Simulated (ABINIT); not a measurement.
Two runs on Ca2Sn (Fm-3m).

```cif
data_structure
_symmetry_space_group_name_H-M 'P 1'
_symmetry_Int_Tables_number 1
_cell_length_a 5.3465
_cell_length_b 5.3465
_cell_length_c 5.3465
_cell_angle_alpha 60.000
_cell_angle_beta 60.000
_cell_angle_gamma 60.000
_cell_volume 108.07
loop_
_atom_site_label
_atom_site_type_symbol
_atom_site_fract_x
_atom_site_fract_y
_atom_site_fract_z
_atom_site_occupancy
Ca1 Ca 0.75000 0.75000 0.75000 1
Ca2 Ca 0.25000 0.25000 0.25000 1
Sn3 Sn 0.00000 0.00000 0.00000 1
```

The cell and positions are those that the Materials Project relaxed with its own functionals (PBE, PBE+U or r2SCAN), kept fixed.

The first (ABINIT, G0W0 on PBEsol, norm-conserving files, 2×2×2 mesh, 61 bands, screening to 87.1 eV, Godby-Needs plasmon pole) moved the gap on the mesh from 0.63 eV to 1.06 eV.

Q: What gap does the second give (ABINIT, self-consistent COHSEX on PBEsol, norm-conserving files, 2×2×2 mesh, 61 bands, screening to 87.1 eV, static, carried to self-consistency)?

1.64 eV, that is +0.58 eV from the first. The static self-energy lacks the factor Z, and iterating it weakens the screening, so it overshoots.

The 2×2×2 mesh is coarse for this cell, which bears on the long-range parts of exchange and screening.

The norm-conserving file of at least one element keeps a d shell over frozen s and p shells of the same row. Exchange with those shells is missing from the self-energy, an error of 0.3 to 0.9 eV in cases checked, whose sign depends on which edge lies on those atoms.

Measured cost of this study's runs, whether or not they are used above (ABINIT, PBEsol, Ca2Sn, 3 atoms, cutoff 32 Ha), all on 4 MPI ranks of Arm Neoverse V2, shared host:

| run | k-mesh | bands | screening cutoff | frequencies | runs | wall time |
| --- | --- | --- | --- | --- | --- | --- |
| SCF | 6×6×6 | – | – | – | 1 | 31 s |
| states at fixed density | 2×2×2 | 67 | – | – | 1 | 11 s |
| screening | 2×2×2 | 61 | 3.2 Ha | plasmon pole | 1 | 5.1 s |
| G0W0 self-energy | 2×2×2 | 61 | 3.2 Ha | plasmon pole | 1 | 4.5 s |
| self-consistent COHSEX self-energy, one cycle | 2×2×2 | 61 | 3.2 Ha | – | 3 | 7.4 to 7.6 s each |
| screening, one cycle | 2×2×2 | 61 | 3.2 Ha | – | 4 | 3.2 to 4.2 s each |

Each time is that of one step. Some steps read the files of earlier runs, which need not all be listed here.

[Paths, hosts, dates, memory and timing lines, banners, echoed tables and standing remarks are left out of the program output.]

[Logs are printed without paths, hosts, clocks, repeated set-up lines and the standing remarks that a program may print on its own settings, such as how far it seeks lower states.]

[Runs of the session that timed out or met a known fault of the program may be left out.]

[Hosts, paths, dates, database ids (printed as entryN), source tags and the programs' standing remarks are cut or masked in the printed files.]

[G0W0 gaps are taken among the corrected bands and points alone; a level outside them can change the order at an edge.]

[Where the unnamed code stands beside ABINIT at settings called matched, ABINIT's density can come from a denser mesh and the files from another edition; pairs whose starting gaps differed by over 0.03 eV were left out, so agreement reads better than it is.]
